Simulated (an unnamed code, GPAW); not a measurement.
# Optical response of a layer of TiSe2 (model structure)

A sheet has no bulk dielectric constant, so the results for TiSe2 (model structure) are given per area. The cell was made here by substitution or stacking, whether or not such a phase is known. The cell is first relaxed with the unnamed code.

Calculated with GPAW 26.7.0; DFT, PBE, plane-wave PAW (GPAW data sets), scalar-relativistic, RPA, optical limit.

Most raw output is cut from this account.

## (1) Set-up

The cell holds 3 atoms: 2 Se and 1 Ti. Cell: a = 3.676 Å, b = 3.676 Å, c = 29.815 Å, α = 90.0°, β = 90.0°, γ = 120.0°. All S replaced by Se in a single layer of TiS2. Vacuum lies along c. The height across the vacuum is the one that the program set for its solve, not the one typed.

## (2) Relaxation

Spectra hang on bond lengths, so the cell is first brought to its minimum.

This step: DFT, PBE, plane-wave PAW, default files, scalar-relativistic, relaxation (unnamed code).

File input.yaml:

```yaml
crystal:
  lattice:
    - [3.6757282489, 2.9e-09, 0.0]
    - [-1.8378641269, 3.1832740395, 0.0]
    - [0.0, 0.0, 18.80316428]
  atoms:
    - { symbol: Se, position: [0.6666666667, 0.3333333333, 0.57997908] }
    - { symbol: Se, position: [0.3333333333, 0.6666666667, 0.42002092] }
    - { symbol: Ti, position: [0.0, 0.0, 0.50009908] }
  periodic: [true, true, false]
kpoints:
  mp_grid: { grid: [7, 7, 1] }
scf:
  occupations: { method: fermi_dirac, width: 0.05 }
hamiltonian:
  xc: pbe
output:
  forces: true
  stress: true
relax:
  f_tol: 0.02
  max_steps: 50
  cell: {}
```

Launch:

```console
dft run input.yaml --threads 1 --pin off --max-ram 4096MiB --backend cpu --events-out ev --progress --plain --runs-dir out
```

Elapsed: 41 s, on 1 thread of Arm Neoverse V1, shared host; peak memory 0.47 GiB.

With the open boundary the program solves in a cell lengthened to 29.8 Å along the normal; volumes below are of that cell.

Step by step:

| step | energy less that of the first step (eV) | largest force component (eV/Å) | volume (Å³) |
| --- | --- | --- | --- |
| 1 | 0.0000 | 0.0959 | 348.87 |
| 2 | -0.0768 | 0.1292 | 327.53 |
| 3 | -0.0656 | 0.4163 | 321.69 |
| 4 | -0.0808 | 0.0135 | 324.43 |
| 5 | -0.0811 | 0.0022 | 323.08 |
| 6* | -0.0806 | 0.0021 | 323.08 |

Relaxation steps marked * repeat the geometry before them on a plane-wave basis chosen anew for their cell, so energy and pressure can jump there. Relaxation step 3 was tried and not accepted.

The run keeps the 6 symmetry operations that it works with, so distortions that break them were not tested.

| cell as run | before | after | change |
| --- | --- | --- | --- |
| a (Å) | 3.676 | 3.537 | -3.8 % |
| b (Å) | 3.676 | 3.537 | -3.8 % |

The atoms that moved most (Å, along periodic axes as changes of fractional coordinates times the final cell, across vacuum about the mean position):

| atom | dx | dy | dz | length |
| --- | --- | --- | --- | --- |
| Se1 | 0.000 | 0.000 | 0.047 | 0.047 |
| Se2 | 0.000 | 0.000 | -0.046 | 0.046 |

Final coordinates:

```xyz
3
Lattice="3.5373 0.0000 0.0000 -1.7686 3.0634 0.0000 0.0000 0.0000 29.8154" Properties=species:S:1:pos:R:3
Se    1.7686    1.0211   10.9525
Se    0.0000    2.0422    7.8519
Ti    0.0000    0.0000    9.4022
```

The relaxation ends with a largest force component of 0.0021 eV/Å.

## (3) Ground state

First the ground state: is it a metal or has it a gap?

This step: DFT, PBE, plane-wave PAW (GPAW data sets), scalar-relativistic, ground state (GPAW 26.7.0).

The cell differs from the one that the last finished run ended in (c 29.815 → 18.803 Å).

File gs.py:

```python
from ase import Atoms
from ase.dft.bandgap import bandgap
from gpaw import GPAW, PW, FermiDirac

atoms = Atoms(['Se', 'Se', 'Ti'],
              cell=[[3.537279766884, 0.000000002757, 0.000000000000],
                    [-1.768639885829, 3.063374137036, 0.000000000000],
                    [0.000000000000, 0.000000000000, 18.803164280000]],
              scaled_positions=[[0.666666666667, 0.333333333333, 0.582450214000],
                                [0.333333333333, 0.666666666667, 0.417549786000],
                                [1.000000000000, 1.000000000000, 0.500000000000]],
              pbc=[True, True, False])
atoms.calc = GPAW(mode=PW(500), xc='PBE', kpts={'size': (7, 7, 1), 'gamma': True},
                  occupations=FermiDirac(0.05), maxiter=150, txt='gs.txt')
print('energy (eV)', atoms.get_potential_energy())
print('Fermi level (eV)', atoms.calc.get_fermi_level())
print('valence electrons', atoms.calc.get_number_of_electrons())
print('gap (eV)', bandgap(atoms.calc, output=None)[0])
print('direct gap (eV)', bandgap(atoms.calc, direct=True, output=None)[0])
atoms.calc.write('gs.gpw')
```

Launch:

```console
OMP_NUM_THREADS=1 python gs.py
```

This step gave:

```
energy       : -16.98 eV
Fermi energy : -1.654 eV
electrons    : 24
```

There are states at the Fermi level within the smearing, so the occupations stay smeared and the carriers get a Drude term.

## (4) Bands for the response

The response needs many more empty bands than the density does.

This step: DFT, PBE, plane-wave PAW (GPAW data sets), scalar-relativistic, bands at fixed density (GPAW 26.7.0).

File nscf.py:

```python
from ase.dft.bandgap import bandgap
from gpaw import GPAW, FermiDirac

calc = GPAW('gs.gpw').fixed_density(kpts={'size': (18, 18, 1), 'gamma': True}, nbands=54, convergence={'bands': 48},
                                    occupations=FermiDirac(0.05), txt='nscf.txt')
print('gap (eV)', bandgap(calc, output=None)[0])
print('direct gap (eV)', bandgap(calc, direct=True, output=None)[0])
print('top band over the Fermi level (eV)', min(calc.get_eigenvalues(kpt=k)[47] for k in range(len(calc.get_ibz_k_points()))) - calc.get_fermi_level())
calc.write('full.gpw', mode='all')
```

Launch:

```console
OMP_NUM_THREADS=1 python nscf.py
```

## (5) Dielectric function, RPA

Local fields let the induced charge screen the field inside the cell, which as a rule lowers ε, most along directions where the density is uneven.

This step: DFT, PBE, plane-wave PAW (GPAW data sets), scalar-relativistic, RPA, optical limit (GPAW 26.7.0).

File df.py:

```python
from gpaw.response.df import DielectricFunction

df = DielectricFunction('full.gpw', frequencies={'type': 'nonlinear', 'domega0': 0.03, 'omega2': 8},
                        ecut=60,
                        eta=0.2,
                        nbands=48,
                        truncation='2D',
                        rate=0.1,
                        txt='df.txt')
for direction in ['x', 'z']:
    df.get_polarizability(xc='RPA', direction=direction, filename=f'df_{direction}.csv')
```

Launch:

```console
OMP_NUM_THREADS=1 python df.py
```

Read-outs, printed or worked out from the files:

| Item | Value |
| --- | --- |
| strongest absorbance peak | 3.639 eV |
| peak absorbance | 11.45 % |

The absorbance of the free sheet, E ∥ x by photon energy; read off at these points:

photon energy (eV), absorbance of the free sheet, E ∥ x (%) and a bar from the least value:
```
     0.50        3.2 
     1.00        7.3 ###############
     1.18        9.2 ######################
     1.50        8.0 ##################
     2.00        4.1 ###
     2.50        5.2 ########
     3.00        6.0 ##########
     3.50       10.7 ###########################
     3.64       11.4 ##############################
     4.00       10.3 ##########################
     4.50       10.6 ###########################
     5.00        9.2 ######################
     5.50        7.1 ##############
     6.00        4.8 ######
     6.50        3.8 ##
     7.00        4.6 #####
     7.50        6.7 #############
     8.00        7.6 ################
     8.50        8.5 ###################
     9.00        9.4 #######################
     9.50       10.3 ##########################
    10.00        9.9 ########################
    10.50        8.2 ##################
    11.00        7.1 ##############
    11.50        6.8 #############
    12.00        7.1 ##############
    12.50        6.8 #############
    13.00        5.9 ##########
    13.50        5.6 #########
    14.00        6.0 ##########
    14.50        5.4 ########
```

The Im polarisability per area has structure finer than the step of the table below, so its rows give means over 0.5 eV, whole bins alone (the curve runs from 0.305 to 15.0 eV). Peaks (eV: height): E ∥ x 1.11: 13.9, 3.59: 5.65; E ∥ z 7.79: 0.112, 12.02: 0.228.

Im polarisability per area against photon energy; means over each step:

| photon energy (eV) | E ∥ x (Å) | E ∥ z (Å) |
| --- | --- | --- |
| 1.0 | 12.0 | 0.00105 |
| 1.5 | 8.68 | 0.00197 |
| 2.0 | 3.57 | 0.00460 |
| 2.5 | 3.42 | 0.00803 |
| 3.0 | 3.51 | 0.00664 |
| 3.5 | 5.15 | 0.00836 |
| 4.0 | 4.61 | 0.0111 |
| 4.5 | 4.07 | 0.0117 |
| 5.0 | 3.24 | 0.0137 |
| 5.5 | 2.22 | 0.0219 |
| 6.0 | 1.35 | 0.0565 |
| 6.5 | 0.997 | 0.0602 |
| 7.0 | 1.12 | 0.0777 |
| 7.5 | 1.48 | 0.0938 |
| 8.0 | 1.57 | 0.105 |
| 8.5 | 1.70 | 0.0862 |
| 9.0 | 1.80 | 0.0764 |
| 9.5 | 1.88 | 0.0964 |
| 10.0 | 1.73 | 0.137 |
| 10.5 | 1.37 | 0.147 |
| 11.0 | 1.11 | 0.182 |
| 11.5 | 1.01 | 0.206 |
| 12.0 | 0.991 | 0.221 |
| 12.5 | 0.908 | 0.222 |
| 13.0 | 0.763 | 0.209 |
| 13.5 | 0.704 | 0.196 |
| 14.0 | 0.703 | 0.194 |
| 14.5 | 0.629 | 0.208 |

Re polarisability per area against photon energy:

| photon energy (eV) | E ∥ x (Å) | E ∥ z (Å) |
| --- | --- | --- |
| 0.5 | -3.64 | 0.387 |
| 1.0 | 5.69 | 0.388 |
| 1.5 | -2.36 | 0.391 |
| 2.0 | -0.252 | 0.395 |
| 2.5 | 1.29 | 0.395 |
| 3.0 | 2.00 | 0.399 |
| 3.5 | 1.82 | 0.406 |
| 4.0 | -0.194 | 0.412 |
| 4.5 | -0.619 | 0.420 |
| 5.0 | -1.51 | 0.433 |
| 5.5 | -1.67 | 0.454 |
| 6.0 | -1.12 | 0.468 |
| 6.5 | -0.567 | 0.454 |
| 7.0 | 0.118 | 0.473 |
| 7.5 | 0.0745 | 0.463 |
| 8.0 | 0.107 | 0.440 |
| 8.5 | 0.0110 | 0.442 |
| 9.0 | -0.140 | 0.466 |
| 9.5 | -0.370 | 0.510 |
| 10.0 | -0.710 | 0.511 |
| 10.5 | -0.962 | 0.510 |
| 11.0 | -0.780 | 0.518 |
| 11.5 | -0.731 | 0.503 |
| 12.0 | -0.658 | 0.489 |
| 12.5 | -0.754 | 0.478 |
| 13.0 | -0.730 | 0.465 |
| 13.5 | -0.623 | 0.495 |
| 14.0 | -0.651 | 0.515 |
| 14.5 | -0.615 | 0.576 |

## (6) Summary of results

- strongest absorbance peak: 3.64 eV
- peak absorbance: 11.4 %

**Reading.** At this level (PBE, RPA) the TiSe2 sheet is metallic or nearly so and absorbs 4.5 % of green light at normal incidence. In the base run the highest peak of the absorbance, the carriers’ rise at the lowest energies apart, is 11.4 % of normally incident light, at 3.64 eV (E ∥ x, up to 15 eV). The carriers' damping of 0.1 eV is typed, not computed; it shapes the response at the lowest energies. The run has no spin polarisation; magnetic order or correlation, untested here, could change the spectrum. The sum runs over mesh points, so small or evenly spaced maxima can still be ripples of the mesh. GPAW gives the polarisability directly, with the Coulomb interaction cut off across the sheet. In this version of GPAW the matrix elements of the optical limit are incomplete, which can lower ε − 1 by up to a tenth where first-row anions or d states rule, and shift it by more in d metals. GPAW's carrier term has the form −ωp²/(ω + i·rate)², which damps like twice the rate and fails at low energy, so the curves leave the lowest energies out.

[Machine, clock and banner lines and Python warnings are left out of the logs.]

[Logs are printed without paths, hosts, clocks, repeated set-up lines and the standing remarks that a program may print on its own settings, such as how far it seeks lower states.]

[Hosts, paths, dates, database ids (printed as entryN), source tags and the programs' standing remarks are cut or masked in the printed files.]
